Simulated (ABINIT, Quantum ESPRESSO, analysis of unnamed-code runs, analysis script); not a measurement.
Records of electronic-structure calculations.

## Where C_N puts its levels in AlN (P6_3mc) (Quantum ESPRESSO)

The cell holds 72 atoms: 36 Al, 35 N and 1 C. Its edges and angles: a = 9.345 Å, b = 9.345 Å, c = 9.978 Å, α = 90.0°, β = 90.0°, γ = 120.0°. It derives from AlN (space group P6_3mc). Nearest the centre at fractional (0.556, 0.444, 0.440): C35 at 0.08 Å, Al33 at 1.94 Å, Al26 at 1.95 Å, Al58 at 1.95 Å, Al34 at 1.95 Å, Al37 at 3.05 Å, N36 at 3.07 Å, N60 at 3.08 Å.

| Property | Result |
| --- | --- |
| method | Quantum ESPRESSO plane-wave DFT, PBEsol, GBRV 1.5 PBEsol potentials; relaxation of all atoms of a defect supercell (and 2 further levels or steps) |
| program | Quantum ESPRESSO 7.5 and analysis script |
| settings of one run | k points one point (1/4, 1/4, 1/4), cutoff 544.228 eV, 148 bands, valence Al: 3.0, C: 4.0, N: 5.0 e, potential kinds Al: us, C: us, N: us, pp set GBRV 1.5 PBEsol, ecut scale 0.9, cell from relaxed with Quantum ESPRESSO at this level in an earlier run |
| cost | 3 runs, 36 min in all on 4 MPI ranks of Arm Neoverse V2, shared host (the runs of this entry) |
| notes | The program’s warnings: negative rho and the system is metallic, specify occupations. Of the steps between neighbouring charges, (+1/0) (-0.16 eV) lies outside the gap. Where such a step puts a carrier into a host band, it costs more at these k-points than at the band edge (no band-filling term is applied), and its value means little; where the carrier stays bound, the too small gap or a large relaxation puts the step outside. At charge +1 filled and empty levels lie within 0.3 eV and only the state without spin was run, so a spin-aligned state could be lower. Limits: one k-point off the zone centre stands for the whole zone; PBEsol makes the gap too small and tends to spread out bound carriers. |
| gap of the host | 4.08 eV |
| level (0/minus 1) | 0.88 eV above the valence top |
| formation energy at charge 0, Fermi level at the valence top, the exchanged atoms from their elements | 5.13 eV |
| formation energy at charge minus 1, Fermi level at the valence top, the exchanged atoms from their elements | 6.01 eV |

With Quantum ESPRESSO, C_N has (0/−1) at 0.88 eV above the valence top, in a gap of 4.08 eV (charges −1 to +1 were run). The largest correction, 0.259 eV at charge −1, is 0.261 eV from the point charge and -0.002 eV from the shift.

[Hosts, paths, dates, database ids (printed as entryN), source tags and the programs' standing remarks are cut or masked in the printed files.]
